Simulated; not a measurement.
## Collinear magnetic orders of SrMn2As2

Does SrMn2As2 prefer parallel or opposed moments?

Program: an electronic-structure code. Level of theory: PBE; plane-wave spin-polarised DFT, collinear, default PAW files, self-consistent single point. Results are calculated unless marked as measured.

**What experiment says.**

For SrMn2As2, trigonal CaAl2Si2-type (companion study), “Antiferromagnetism in trigonal SrMn2As2 and CaMn2As2 single crystals” (2016, arxiv:1605.02052) quotes earlier work: moment (ordered moment per Mn, collinear AFM in ab plane) 3.6 μB [quoted from a companion neutron diffraction study].

## Step 1: The structure

Symmetry: P-3m1, No. 164, trigonal system. Conventional cell: a = 4.076 Å, b = 4.076 Å, c = 7.351 Å, α = 90.00°, β = 90.00°, γ = 120.00°. Nearest to Sr lie 6 As at 3.14 Å. Nearest to Mn lie 4 As at 2.43 to 2.48 Å. As has 4 Mn at 2.43 to 2.48 Å and 3 Sr at 3.14 Å nearest. Farther neighbours are not listed.

Structure file:

```cif
data_structure
_symmetry_space_group_name_H-M 'P 1'
_symmetry_Int_Tables_number 1
_cell_length_a 4.0763
_cell_length_b 4.0763
_cell_length_c 7.3515
_cell_angle_alpha 90.000
_cell_angle_beta 90.000
_cell_angle_gamma 120.000
_cell_volume 105.79
loop_
_atom_site_label
_atom_site_type_symbol
_atom_site_fract_x
_atom_site_fract_y
_atom_site_fract_z
_atom_site_occupancy
Sr1 Sr 0.00000 0.00000 0.00000 1
Mn2 Mn 0.66667 0.33333 0.38768 1
Mn3 Mn 0.33333 0.66667 0.61232 1
As4 As 0.66667 0.33333 0.71796 1
As5 As 0.33333 0.66667 0.28204 1
```

## Step 2: Run 1 (ferro ++)

The density is converged from the given moments; the state reached depends on that start.

All moments start parallel, the simplest order.

File input.yaml:

```yaml
crystal:
  lattice:
    - [4.0763099881, 0.0, 0.0]
    - [-2.0381549941, 3.5301880034, 0.0]
    - [0.0, 0.0, 7.351467]
  atoms:
    - { symbol: Sr, position: [0.0, 0.0, 0.0] }
    - { symbol: Mn, position: [0.66666667, 0.33333333, 0.387683], spin: 3.5 }
    - { symbol: Mn, position: [0.33333333, 0.66666667, 0.612317], spin: 3.5 }
    - { symbol: As, position: [0.66666667, 0.33333333, 0.717957] }
    - { symbol: As, position: [0.33333333, 0.66666667, 0.282043] }
magnetization:
  spin_polarized: true
kpoints:
  mp_grid: { grid: [12, 12, 6] }
hamiltonian:
  xc: pbe
scf:
  occupations: { method: fermi_dirac, width: 0.1 }
  lower_state_search: "off"
checkpoint:
  write: ground.run
  compress: false
  write_wavefunctions: false
  write_every: 100000
output:
  write_density: true
  write_potential: true
  elf: true
  volumetric_format: npy
```

Launch:

```bash
$ dft run input.yaml --threads 4 --pin off --max-ram 8192MiB --backend cpu --events-out ev --progress --plain --runs-dir out
```

Numbers of over 12 decimals in the logs are rounded to 6 here.

What it wrote:

```text
Engine: dft, aarch64-unknown-linux-gnu
Pseudopotentials: kind: paw
Pseudopotential: Sr, paw, valence charge 10, recommended cutoff 420 eV (normal), Sr.paw
Pseudopotential: Mn, paw, valence charge 15, recommended cutoff 420 eV (normal), Mn.paw
Pseudopotential: As, paw, valence charge 15, recommended cutoff 420 eV (normal), As.paw
Functional definition: PBE
  parameter kappa = 0.804
  parameter beta = 0.066725
  exchange = pbe_x(kappa = kappa, mu = beta*pi^2/3)
  correlation = pbe_c(beta = beta)
Crystal: 5 atoms, lattice volume = 105.789 Å³
Basis set: ecut = 420 eV, 2053 PW (Γ)
Bands: 47, of which v1, the nominal top of the filled ones, is band 35 counted from 1 (34 counted from 0)
Symmetry: 12 space group operations
Space group: P-3m1 (ITA 164), of the structure as read, at distance tolerance 4.7e-5 Å
Magnetic group: BNS 164.85 (UNI 1315), of the structure as read, at distance tolerance 4.7e-5 Å
k-points: 100 of 864
Non-local potential: Sr, projectors of the file, l = 0: 3, l = 1: 2, l = 2: 2
Non-local potential: Mn, projectors of the file, l = 0: 3, l = 1: 2, l = 2: 3, l = 3: 1
Non-local potential: As, projectors of the file, l = 0: 2, l = 1: 2, l = 2: 3, l = 3: 1
PAW form: soft (Blöchl's): semilocal exchange-correlation on the pseudo side does not see the compensation charge
PAW one-centre angular grid: Sr, 110 points (default); XC on 64 Gauss nodes
PAW one-centre angular grid: Mn, 590 points (default); XC on 64 Gauss nodes
PAW one-centre angular grid: As, 590 points (default); XC on 64 Gauss nodes
Initial density: superposition of atomic densities (chi_scale 0.1, normalization cell, long waves kept (reshape's long-wave potential 0.12 eV rms))
Starting moments: Σ|m| = 7 μB on 2 of 5 sites
Initial wavefunctions: pseudopotential atomic-orbital guess
Functional: x = pbe(κ = 0.804, μ = 0.219515), c = pbe(β = 0.066725)
SCF iter   1: F=—  HF=-21058.122311 eV  |F-HF|=—  |Δ(HF+E_count)|=         —  Δρ=5.48e-2 (↑3.69e-2 ↓5.48e-2)  dr2=9.52e0  dr2_m=2.06e-1  M=5.699 μB ∫|m|=6.428 μB  β_m=0.30  ethr=3.10e-3  ⟨swp⟩=7.6  Hψ=41616  notcnv=0  defer=18
preconditioner: auto → Kerker (q_TF=auto, 2.547 Å⁻¹)  [metal: Δε(μ)=0.001 eV  Ē_g=9.537 eV  σ=0.100 eV  W_gap=0.00  n_scr=34 (ndim 8)  ℏωp=20.4 eV  f_vac=0.000  D(μ)=5.36/eV (n_scr^D=36)]
spin=Collinear: Kerker preconditioning applied to the charge; magnetization (m = ρ↑ − ρ↓) channel mixes plain (no charge-response kernel on spin).
SCF iter   2: F=—  HF=-21057.031280 eV  |F-HF|=—  |Δ(HF+E_count)|=    1.09e0  Δρ=2.23e-2 (↑2.23e-2 ↓1.57e-2)  dr2=3.20e0  dr2_m=8.31e-2  M=6.247 μB ∫|m|=6.832 μB  β_m=0.30  ethr=3.10e-3  ⟨swp⟩=2.9  Hψ=18300  notcnv=0  defer=314
SCF iter   3: F=—  HF=-21056.784017 eV  |F-HF|=—  |Δ(HF+E_count)|=   2.47e-1  Δρ=1.52e-2 (↑1.39e-2 ↓1.52e-2)  dr2=1.58e0  dr2_m=6.66e-2  M=6.182 μB ∫|m|=6.791 μB  β_m=0.30  ethr=3.10e-3  ⟨swp⟩=2.1  Hψ=12079  notcnv=0  defer=324
Mixer restart at iter 3: flushing history
spin-set hold released at iteration 3 (the charge has settled, or the pull on large starting moments outlasts its swing): the magnetisation degrees of freedom join the quasi-Newton model from the next iteration; the mixer history was flushed
SCF iter   4: F=—  HF=-21056.645947 eV  |F-HF|=—  |Δ(HF+E_count)|=   1.38e-1  Δρ=1.20e-2 (↑1.15e-2 ↓1.20e-2)  dr2=1.03e0  dr2_m=4.94e-2  M=6.152 μB ∫|m|=6.759 μB  β_m=0.53  ethr=2.26e-3  ⟨swp⟩=2.0  Hψ=10305  notcnv=0  defer=326
SCF iter   5: F=—  HF=-21056.447447 eV  |F-HF|=—  |Δ(HF+E_count)|=   1.99e-1  Δρ=7.06e-3 (↑2.81e-3 ↓7.06e-3)  dr2=1.15e-1  dr2_m=9.15e-3  M=5.978 μB ∫|m|=6.604 μB  β_m=0.58  ethr=1.47e-3  ⟨swp⟩=3.4  Hψ=15486  notcnv=0  defer=330
SCF iter   6: F=—  HF=-21056.436835 eV  |F-HF|=—  |Δ(HF+E_count)|=   1.06e-2  Δρ=5.37e-3 (↑5.37e-3 ↓1.96e-3)  dr2=6.46e-2  dr2_m=4.49e-3  M=5.957 μB ∫|m|=6.560 μB  β_m=0.63  ethr=1.64e-4  ⟨swp⟩=2.3  Hψ=14965  notcnv=0  defer=340
SCF iter   7: F=—  HF=-21056.433997 eV  |F-HF|=—  |Δ(HF+E_count)|=   2.84e-3  Δρ=1.86e-3 (↑8.10e-4 ↓1.86e-3)  dr2=8.90e-3  dr2_m=7.13e-4  M=5.877 μB ∫|m|=6.487 μB  β_m=0.66  ethr=9.23e-5  ⟨swp⟩=2.3  Hψ=12348  notcnv=0  defer=334
SCF iter   8: F=—  HF=-21056.433965 eV  |F-HF|=—  |Δ(HF+E_count)|=   3.18e-5  Δρ=1.21e-3 (↑4.50e-4 ↓1.21e-3)  dr2=4.27e-3  dr2_m=2.07e-4  M=5.852 μB ∫|m|=6.459 μB  β_m=0.71  ethr=1.27e-5  ⟨swp⟩=2.2  Hψ=13556  notcnv=0  defer=334
SCF iter   9: F=—  HF=-21056.433867 eV  |F-HF|=—  |Δ(HF+E_count)|=   9.81e-5  Δρ=2.97e-4 (↑2.01e-4 ↓2.97e-4)  dr2=4.16e-4  dr2_m=5.82e-6  M=5.840 μB ∫|m|=6.443 μB  β_m=0.72  ethr=6.10e-6  ⟨swp⟩=2.2  Hψ=13918  notcnv=0  defer=334
SCF iter  10: F=—  HF=-21056.433906 eV  |F-HF|=—  |Δ(HF+E_count)|=   3.85e-5  Δρ=1.50e-4 (↑1.50e-4 ↓1.31e-4)  dr2=7.63e-5  dr2_m=5.19e-7  M=5.839 μB ∫|m|=6.440 μB  β_m=0.86  ethr=5.94e-7  ⟨swp⟩=2.3  Hψ=12097  notcnv=0  defer=334
SCF iter  11: F=—  HF=-21056.433915 eV  |F-HF|=—  |Δ(HF+E_count)|=   9.68e-6  Δρ=3.02e-5 (↑2.92e-5 ↓3.02e-5)  dr2=5.22e-6  dr2_m=5.06e-8  M=5.837 μB ∫|m|=6.439 μB  β_m=0.93  ethr=1.09e-7  ⟨swp⟩=2.0  Hψ=11268  notcnv=0  defer=334
SCF iter  12: F=—  HF=-21056.433918 eV  |F-HF|=—  |Δ(HF+E_count)|=   2.57e-6  Δρ=1.61e-5 (↑1.10e-5 ↓1.61e-5)  dr2=1.27e-6  dr2_m=1.42e-8  M=5.837 μB ∫|m|=6.439 μB  β_m=0.96  ethr=7.45e-9  ⟨swp⟩=2.0  Hψ=11176  notcnv=0  defer=334
SCF iter  13: F=—  HF=-21056.433918 eV  |F-HF|=—  |Δ(HF+E_count)|=   3.83e-7  Δρ=1.50e-5 (↑1.44e-5 ↓1.50e-5)  dr2=1.25e-6  dr2_m=1.51e-9  M=5.837 μB ∫|m|=6.439 μB  β_m=0.85  ethr=1.82e-9  ⟨swp⟩=2.1  Hψ=10996  notcnv=0  defer=334
iter 14 met the thresholds in force, and the SCF goes on: an eigenvalue changes by 0.88 meV, over its tolerance of 0.50 meV (output.eigenvalues, Limitations)
SCF iter  14: F=-21056.433918 eV  HF=-21056.433918 eV  |F-HF|=4.92e-8  |Δ(HF+E_count)|=   8.46e-8  Δρ=2.78e-6 (↑2.22e-6 ↓2.78e-6)  dr2=5.85e-8  dr2_m=1.90e-10  M=5.837 μB ∫|m|=6.438 μB  β_m=0.93  ethr=1.43e-10  ⟨swp⟩=9.7  Hψ=33178  notcnv=0
SCF iter  15: F=-21056.433918 eV  HF=-21056.433918 eV  |F-HF|=5.97e-9  |Δ(HF+E_count)|=   3.88e-9  Δρ=1.23e-6 (↑1.23e-6 ↓7.67e-7)  dr2=6.72e-9  dr2_m=7.30e-11  M=5.837 μB ∫|m|=6.438 μB  ethr=8.36e-11  ⟨swp⟩=1.0  Hψ=19293  notcnv=0
SCF 1 converged in 15 iterations: F = -21056.433918 eV  dr2 = 6.72e-9
  greatest PAW one-centre occupation: 1.001 electrons in one spin orbital (limit 2), on the Mn atom at site 2 (counted from 0), in its partial waves of l = 1
SCF converged after 15 iterations
an eigenvalue changed by more than its tolerance at an iteration that met the thresholds in force, so the SCF went on 1 time: the last check found none over its tolerance
Magnetization: 5.8370 μB (37.9185 up, 32.0815 down)
Absolute magnetization: 6.4343 μB (∫|ρ↑−ρ↓|, with the PAW one-centre terms)
Spin contamination: 0.2228 ħ² per cell (⟨S²⟩ above its minimum at these occupations)
Per-site moments (μB) at R_I (Å): [(0.011665, 1.293822), (2.756292, 1.001549), (2.756292, 1.001549), (-0.092088, 1.001549), (-0.092088, 1.001549)]
Free energy (F): -21056.433918 eV
Harris-Foulkes:  -21056.433918 eV  (|F-HF|=5.97e-9)
Internal energy: -21056.286414 eV  (E = F + TS)
E sigma→0 (E₀):  -21056.360166 eV
Entropy (-TS):   -0.147504 eV (-29.501 meV/atom)
Fermi energy:    10.939685 eV
--- Per-component energies (eV) ---
  E_band       = -1099.374676
  E_kinetic    = 1062.734460
  E_local      = -10015.126852  (includes V_loc(G=0)·N_el)
  E_nonlocal   = -647.146842
  E_hartree    = 4648.357856
  E_xc         = -558.763310
  E_vxc        = -611.243796  (∫ρ·V_xc dr)
  E_paw        = -8972.169851  (= ΣΔE_a)
  E_vpaw       = -185.315079  (= ΣTr[D̂ρ^β])
  E_aug_tail   = -0.000002  (compensation charges beyond the density's cutoff)
  E_ewald      = -6574.171872
  E_smearing   = -0.147504  (= −TS)
  E_closure    = -0.000000  (closes the sum)
  Σ components = -21056.433918   (vs F -21056.433918, Δ=0.00e0)
--- Band table (eV; the first three rows and the last of 200) ---
  k-point 0 ↑: bands = [... 31 lower, 8.8849, 9.2997, 9.7056, 9.7056, 11.6708, 11.6708, 12.2565, 12.5534, ... 8 higher]
  k-point 1 ↑: bands = [... 31 lower, 8.8989, 9.2955, 9.6939, 9.6939, 11.5793, 11.7172, 11.7172, 12.7964, ... 8 higher]
  k-point 2 ↑: bands = [... 31 lower, 8.9275, 9.2874, 9.6702, 9.6702, 11.0294, 11.8545, 11.8545, 12.4651, ... 8 higher]
  k-point 99 ↓: bands = [... 31 lower, 10.9036, 11.0461, 11.0461, 11.8678, 12.2334, 12.2334, 12.7336, 12.7336, ... 8 higher]
```

The job ended after 20 s (4 threads of Arm Neoverse V2, shared host; peak memory 0.9 GiB).

In the SCF lines HF is the Harris–Foulkes energy and dr2 the Hartree energy of the density residual, in eV; the loop may stop once dr2 is under the threshold and the program's other checks hold. Hψ counts applications of the Hamiltonian.

Site moment by atom:

```csv
atom,site moment (μB)
Sr1,0.01
Mn2,2.76
Mn3,2.76
As4,-0.09
As5,-0.09
```

The run ends ferromagnetic, with moments up to 2.76 μB.

Spin density in the ac plane at fractional y = 0.333, with atoms of Mn and As within 0.2 Å of it.

Ten even steps from '0' (0.0 e/Å³) to '9' (5.0 e/Å³), each cell a mean:
```
00000000000000
00000000000000
00000000000000
00000000000000
00000000000000
00000000000000
00000000000000
00000000000000
00000000000000
00000000000000
00000000000000
00000000000000
00000000111000
00000001475100
00000001697200
00000000243100
00000000011000
00000000000000
00000000000000
00000000000000
00000000000000
00000000000000
00000000000000
00000000000000
```
Columns run along a (4.1 Å), rows up along c (7.4 Å). Atoms in or near the plane, at fractional coordinates: Mn at (0.67, 0.39), As at (0.67, 0.72).

Valence density in the ac plane at fractional y = 0.333, with atoms of Mn and As within 0.2 Å of it. It is the smooth field of the valence electrons, not physical close to the nuclei.

Values in e/Å³, 24 rows by 14 columns, each cell a mean:
```
 0  0  0  0  0  0  0  0  0  0  0  0  0  0
 0  0  0  0  0  0  0  0  0  0  0  0  0  0
 0  0  0  0  0  0  0  0  0  0  0  0  0  0
 0  0  0  0  0  0  0  0  1  1  1  0  0  0
 0  0  0  0  0  0  0  1  2  4  3  1  0  0
 0  0  0  0  0  0  1  2  9 17 12  4  1  0
 0  0  0  0  0  0  1  3 15 29 20  6  1  0
 0  0  0  0  0  0  1  2  8 15 10  3  1  0
 0  0  0  0  0  0  0  1  2  3  2  1  0  0
 0  0  0  0  0  0  0  0  1  1  1  0  0  0
 0  0  0  0  0  0  0  0  0  0  0  0  0  0
 0  0  0  0  0  0  0  0  1  1  1  0  0  0
 0  0  0  0  0  0  0  1  3  4  3  1  0  0
 0  0  0  0  0  0  1  2 11 18 13  5  1  0
 0  0  0  0  0  0  1  3 15 25 18  6  1  0
 0  0  0  0  0  0  1  2  8 13 10  4  1  0
 0  0  0  0  0  0  0  1  2  3  2  1  0  0
 0  0  0  0  0  0  0  0  0  0  0  0  0  0
 0  0  0  0  0  0  0  0  0  0  0  0  0  0
 0  0  0  0  0  0  0  0  0  0  0  0  0  0
 0  0  0  0  0  0  0  0  0  0  0  0  0  0
 0  0  0  0  0  0  0  0  0  0  0  0  0  0
 0  0  0  0  0  0  0  0  0  0  0  0  0  0
 0  0  0  0  0  0  0  0  0  0  0  0  0  0
```
Columns run along a (4.1 Å), rows up along c (7.4 Å). Atoms in or near the plane, at fractional coordinates: Mn at (0.67, 0.39), As at (0.67, 0.72).

ELF in the ac plane at fractional y = 0.333, with atoms of Mn and As within 0.2 Å of it. It is the smooth field of the valence electrons, not physical close to the nuclei.

Ten even steps from '_' (0.04) to '@' (0.88), each cell a mean:
```
__..::::______..--==--::____
____....____..==**##**++::__
__________..++##%%%%%%##++--
::..____::==##%%######%%##**
++::..::==**####**++**######
++--::::++####**--::::++####
++--::::==**##++..::..==####
==::....--**##**--::::++****
--..__..::++****++++++******
::..____..--**************==
::..__....--==============--
::::....::::::..........::::
::::::::::::..::==++==--....
::--====--....==%%@@%%++....
--++++++==::..==%%@@@@**::..
++******++--..--##%%##++..::
**********==::::--====::..--
**********++--..........::==
**********++==::......::--++
============----::::::::--==
............::::::::::::::..
________________........____
__......__________..________
__::--::..______......______
```
Columns run along a (4.1 Å), rows up along c (7.4 Å). Atoms in or near the plane, at fractional coordinates: Mn at (0.67, 0.39), As at (0.67, 0.72).

## Step 3: Start 2: antiferro +−

Now an order with opposed moments, at the same cutoff and smearing.

input.yaml, the sections that differ from step 2:

```yaml
crystal:
  lattice:
    - [4.0763099881, 0.0, 0.0]
    - [-2.0381549941, 3.5301880034, 0.0]
    - [0.0, 0.0, 7.351467]
  atoms:
    - { symbol: Sr, position: [0.0, 0.0, 0.0] }
    - { symbol: Mn, position: [0.66666667, 0.33333333, 0.387683], spin: 3.5 }
    - { symbol: Mn, position: [0.33333333, 0.66666667, 0.612317], spin: -3.5 }
    - { symbol: As, position: [0.66666667, 0.33333333, 0.717957] }
    - { symbol: As, position: [0.33333333, 0.66666667, 0.282043] }
# magnetization, kpoints, hamiltonian, scf, checkpoint: as in step 2
# output: removed
```

What it wrote:

```text
[...]
Crystal: 5 atoms, lattice volume = 105.789 Å³
Basis set: ecut = 420 eV, 2053 PW (Γ)
Bands: 47, of which v1, the nominal top of the filled ones, is band 35 counted from 1 (34 counted from 0)
Symmetry: 6 space group operations
[...]
k-points: 100 of 864 (time reversal used)
[...]
Starting moments: Σ|m| = 7 μB on 2 of 5 sites
Starting magnetic order: antiferromagnet; an inversion exchanges its spin sublattices: spin-degenerate at every k-point
[...]
SCF iter   1: F=—  HF=-21058.437129 eV  |F-HF|=—  |Δ(HF+E_count)|=         —  Δρ=4.17e-2 (↑4.17e-2 ↓4.17e-2)  dr2=7.90e0  dr2_m=5.88e-2  M=0.000 μB ∫|m|=6.826 μB  β_m=0.30  ethr=3.10e-3  ⟨swp⟩=7.2  Hψ=41879  notcnv=0  defer=57
[...]
SCF iter  15: F=-21056.937037 eV  HF=-21056.937038 eV  |F-HF|=4.68e-8  |Δ(HF+E_count)|=   1.04e-9  Δρ=3.55e-6 (↑2.72e-6 ↓3.55e-6)  dr2=5.87e-8  dr2_m=4.64e-10  M=-0.000 μB ∫|m|=7.637 μB  ethr=1.43e-10  ⟨swp⟩=2.1  Hψ=17286  notcnv=0
SCF 1 converged in 15 iterations: F = -21056.937037 eV  dr2 = 5.87e-8
[...]
SCF converged after 15 iterations
Magnetization: -0.0000 μB (35.0000 up, 35.0000 down)
Absolute magnetization: 7.6403 μB (∫|ρ↑−ρ↓|, with the PAW one-centre terms)
[...]
Per-site moments (μB) at R_I (Å): [(-8.041068938965901e-7, 1.293822), (3.299190, 1.001549), (-3.299215, 1.001549), (0.018131, 1.001549), (-0.018125, 1.001549)]
Free energy (F): -21056.937037 eV
[...]
Internal energy: -21056.861383 eV  (E = F + TS)
E sigma→0 (E₀):  -21056.899210 eV
Entropy (-TS):   -0.075654 eV (-15.131 meV/atom)
Fermi energy:    11.150706 eV
[...]
```

Run time: 24 s. Hardware: 4 threads; peak memory 0.91 GiB; 93 s of CPU time.

Site moment by atom:

```csv
atom,site moment (μB)
Sr1,0.00
Mn2,3.30
Mn3,-3.30
As4,0.02
As5,-0.02
```

The run ends antiferromagnetic, with moments up to 3.30 μB, 101 meV an atom below the first run in free energy.

## Step 4: Run 3 (antiferro q=(0,0,1/2) +−−+)

Wavevectors q are in fractions of the reciprocal vectors of the first cell as typed.

This order needs a doubled cell of 10 atoms.

input.yaml, the sections that differ from step 3:

```yaml
crystal:
  lattice:
    - [4.0763099881, 0.0, 0.0]
    - [-2.0381549941, 3.5301880034, 0.0]
    - [0.0, 0.0, 14.702934]
  atoms:
    - { symbol: Sr, position: [0.0, 0.0, 0.0] }
    - { symbol: Sr, position: [0.0, 0.0, 0.5] }
    - { symbol: Mn, position: [0.66666667, 0.33333333, 0.1938415], spin: 3.5 }
    - { symbol: Mn, position: [0.66666667, 0.33333333, 0.6938415], spin: -3.5 }
    - { symbol: Mn, position: [0.33333333, 0.66666667, 0.3061585], spin: -3.5 }
    - { symbol: Mn, position: [0.33333333, 0.66666667, 0.8061585], spin: 3.5 }
    - { symbol: As, position: [0.66666667, 0.33333333, 0.3589785] }
    - { symbol: As, position: [0.66666667, 0.33333333, 0.8589785] }
    - { symbol: As, position: [0.33333333, 0.66666667, 0.1410215] }
    - { symbol: As, position: [0.33333333, 0.66666667, 0.6410215] }
kpoints:
  mp_grid: { grid: [12, 12, 3] }
# magnetization, hamiltonian, scf, checkpoint: as in step 3
```

What it wrote:

```text
[...]
Crystal: 10 atoms, lattice volume = 211.577 Å³
Basis set: ecut = 420 eV, 4129 PW (Γ)
Bands: 93, of which v1, the nominal top of the filled ones, is band 70 counted from 1 (69 counted from 0)
Symmetry: 12 space group operations
[...]
k-points: 50 of 432
[...]
Starting moments: Σ|m| = 14 μB on 4 of 10 sites
[...]
Per-site moments (μB) at R_I (Å): [(0.00516637, 1.293822), (-0.00516637, 1.293822), (3.306326, 1.001549), (-3.306326, 1.001549), (-3.306326, 1.001549), (3.306326, 1.001549), (0.017131, 1.001549), (-0.017131, 1.001549), (-0.017131, 1.001549), (0.017131, 1.001549)]
Free energy (F): -42113.835745 eV
[...]
Internal energy: -42113.688098 eV  (E = F + TS)
E sigma→0 (E₀):  -42113.761922 eV
Entropy (-TS):   -0.147647 eV (-14.765 meV/atom)
Fermi energy:    11.116581 eV
[...]
[key lines of the parts left out:]
SCF converged after 13 iterations
Magnetization: 0.0000 μB (70.0000 up, 70.0000 down)
```

Elapsed: 13 s, on 4 threads; peak memory 1.5 GiB.

Site moment by atom:

```csv
atom,site moment (μB)
Sr1,0.01
Sr2,-0.01
Mn3,3.31
Mn4,-3.31
Mn5,-3.31
Mn6,3.31
As7,0.02
As8,-0.02
As9,-0.02
As10,0.02
```

The run ends antiferromagnetic, with moments up to 3.31 μB, 96.8 meV an atom below the first run in free energy.

(Continued in part 2 of 2.)

[Logs and program files are shortened in this print: banners, set-up blocks, solver, clock and traceback lines can be left out without a mark of their own.]

[Logs are printed without paths, hosts, clocks, repeated set-up lines and the standing remarks that a program may print on its own settings, such as how far it seeks lower states.]

[Hosts, paths, dates, database ids (printed as entryN), source tags and the programs' standing remarks are cut or masked in the printed files.]

[Where a cell is said to come from a database of computed structures, the database is the Materials Project.]
